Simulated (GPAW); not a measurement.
Consider CdCu2GeSe4 (I-42m).

```xyz
8
Lattice="-2.8741 2.8741 5.5267 2.8741 -2.8741 5.5267 2.8741 2.8741 -5.5267" Properties=species:S:1:pos:R:3 pbc="T T T"
Cd    0.0000    0.0000    0.0000
Se    1.3192   -1.3192    4.0488
Se    1.3192    1.3192    7.0045
Se   -1.3192    1.3192    4.0488
Se    1.5549    1.5549    1.4778
Ge    0.0000    0.0000    5.5267
Cu    0.0000    2.8741    2.7633
Cu    2.8741    0.0000    2.7633
```

Absorber: atom 7, with 4 Se at 2.41 Å (tetrahedral, site symmetry -4). Method: GPAW, LDA, excited-electron core hole (neutral cell), 16-atom cell with 6.9 Å between holes, 4×4×3 k points, dipole transitions, Gaussian full width 1.55 eV up to 4 eV, rising linearly to 3.5 eV at 25 eV.

What does the Cu K edge look like?

Main maxima up to 30 eV above the zero (height): 5.8 eV (1.45), 12.0 eV (1.46) and 27.4 eV (0.99). A K edge sees empty p states on the absorber. The total-energy difference is 8991.62 eV. One term is added: -29.79 eV, since the hole is spin-paired here and a spin-polarised one costs that much less in the free atom (computed apart). The photon energy is then 8961.83 eV. The tabulated edge of the element is 8979 eV. The functional leaves an error in such absolute values: in the free atom LDA prices this hole 18.3 eV below PBE (computed apart), and PBE is itself good to a few eV.

The Cu K spectrum (energy from the lowest empty level; intensity scaled to a mean of 1 over the first 20 eV; polarised curves are means over the symmetry-equivalent atoms):

```csv
E (eV),isotropic,ε ⊥ c,ε ∥ c
-2.0,0.00,0.00,0.00
-1.0,0.01,0.01,0.00
0.0,0.09,0.12,0.04
1.0,0.31,0.35,0.23
2.0,0.56,0.52,0.63
3.0,0.75,0.58,1.10
4.0,1.10,0.94,1.43
5.0,1.35,1.35,1.35
6.0,1.43,1.55,1.18
7.0,1.16,1.24,1.00
8.0,1.02,1.05,0.94
9.0,0.96,0.96,0.97
10.0,1.01,1.02,0.97
11.0,1.29,1.31,1.25
12.0,1.46,1.44,1.49
13.0,1.27,1.24,1.31
14.0,1.04,1.05,1.02
15.0,0.96,0.97,0.95
16.0,0.96,0.96,0.95
17.0,0.96,0.97,0.93
18.0,0.93,0.93,0.93
19.0,0.89,0.88,0.91
20.0,0.88,0.88,0.89
21.0,0.89,0.89,0.88
22.0,0.88,0.89,0.87
23.0,0.89,0.89,0.88
24.0,0.91,0.91,0.91
25.0,0.94,0.93,0.94
26.0,0.97,0.96,0.98
27.0,0.99,0.98,1.00
28.0,0.99,0.98,1.00
29.0,0.96,0.96,0.97
30.0,0.94,0.94,0.94
31.0,0.95,0.95,0.94
32.0,0.97,0.98,0.95
```

The script folds with a Gaussian, whereas the core hole's own line is a Lorentzian, so the onset is too steep and the first peak too high. The unit cell's mesh shows no gap over 0.35 eV. That is right for a metallic compound; for a small-gap or correlated insulator it would be the fault of the functional or of the assumed magnetic order, and the hole would be screened too well. The structure is a published determination, not relaxed.

Run times and hardware (GPAW, LDA, CdCu2GeSe4, cutoff 430 eV), all on 4 MPI ranks of Arm Neoverse V2, shared host:

| run | atoms | k-mesh | spectrum's k-mesh | empty bands | core hole | wall time |
| --- | --- | --- | --- | --- | --- | --- |
| SCF | 8 | 6×6×6 | – | – | – | 53 s |
| core-level spectrum | 16 | 4×4×3 | 4×4×3 | 219 | XCH | 11 min |

[Banner, clock and machine lines of the logs are left out without a mark of their own.]

[Logs are printed without paths, hosts, clocks, repeated set-up lines and the standing remarks that a program may print on its own settings, such as how far it seeks lower states.]

[Hosts, paths, dates, database ids (printed as entryN), source tags and the programs' standing remarks are cut or masked in the printed files.]

[Lists of maxima count a maximum above −3 eV only where it reaches 4 % of the highest in the window and stands out from its surroundings by 2 % of it (1.5 % where it reaches 55 %); shoulders and weaker maxima are passed over, and of the rest the first, up to two pre-edge ones and the few strongest are named.]
